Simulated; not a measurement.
In doubt: masses and optical values from hybrid runs of this build are listed as unsure (in some of the runs), which bears on the screening that GW takes from such a start.

Consider CdMoO4 (I4_1/a).

The structure is tetragonal, space group I4_1/a (No. 88). The conventional cell has a = 5.156 Å, b = 5.156 Å, c = 11.196 Å, α = 90.00°, β = 90.00°, γ = 90.00°. Nearest to Cd lie 8 O at 2.40 to 2.41 Å. Mo has 4 O at 1.78 Å nearest. Nearest to O lie 1 Mo at 1.78 Å and 2 Cd at 2.40 to 2.41 Å. Farther neighbours and most contacts between anions are not listed.

```
Cd Mo O
1.0
    -2.57800    2.57800    5.59800
     2.57800   -2.57800    5.59800
     2.57800    2.57800   -5.59800
Cd Mo O
2 2 8
Direct
  0.75000 0.25000 0.50000
  0.00000 0.00000 0.00000
  0.25000 0.75000 0.50000
  0.50000 0.50000 0.00000
  0.00696 0.90732 0.58728
  0.65732 0.57004 0.40036
  0.32004 0.41968 0.41272
  0.16968 0.25696 0.59964
  0.74304 0.34268 0.91272
  0.09268 0.67996 0.09964
  0.42996 0.83032 0.08728
  0.58032 0.99304 0.90036
```

Geometry: measured cell, ions relaxed with LDA. The runs that relaxed it are not among those shown. PAW set soft_2, made with PBE.

Gaps computed with an electronic-structure code without a self-energy: HSE06 3.84 eV and PBE0 4.59 eV.

**Question.** Estimate the G0W0@HSE06 gap with 4×4×4 mesh, 816 empty bands, screening to 180 eV, default PAW files.

About 4.42 eV: on its mesh the run moves the gap from 3.84 eV by +0.58 eV. Among the scalar-relativistic levels given, PBE0 is nearest (+0.17 eV). Bands and cutoff are finite, so the gap is not at the basis limit. The miss can reach some tenths of an eV and take either sign; the mesh is an error of its own. A d shell, filled or nearly so, lies near the gap. One-shot GW converges very slowly in bands there, not always from below, and on a semilocal start the gap tends to come out low; starts rich in exact exchange can overshoot instead. The many-body steps are scalar-relativistic: spin-orbit coupling is not in them.

Wall times of the underlying runs (CdMoO4, 12 atoms, k-mesh 4×4×4, cutoff 420 eV), all on 1 × NVIDIA H100 80GB HBM3 (shared by up to 6 runs) with 3 threads of AMD EPYC 7R13 (Zen 3), shared host:

| run | level | empty bands | screening cutoff | frequencies | wall time |
| --- | --- | --- | --- | --- | --- |
| SCF and bands | HSE06 | – | – | – | 51 s |
| G0W0 | HSE06 | 816 | 180 eV | contour deformation | 4 min |
| SCF and bands | PBE0 | – | – | – | 54 s |

[Paths, hosts, dates, memory and timing lines, banners, echoed tables and standing remarks are left out of the program output.]

[Logs are printed without paths, hosts, clocks, repeated set-up lines and the standing remarks that a program may print on its own settings, such as how far it seeks lower states.]

[Runs of the session that timed out or met a known fault of the program may be left out.]

[Cells called generated may have been cut or substituted from an entry of the Crystallography Open Database or the Materials Project.]

[Hosts, paths, dates, database ids (printed as entryN), source tags and the programs' standing remarks are cut or masked in the printed files.]
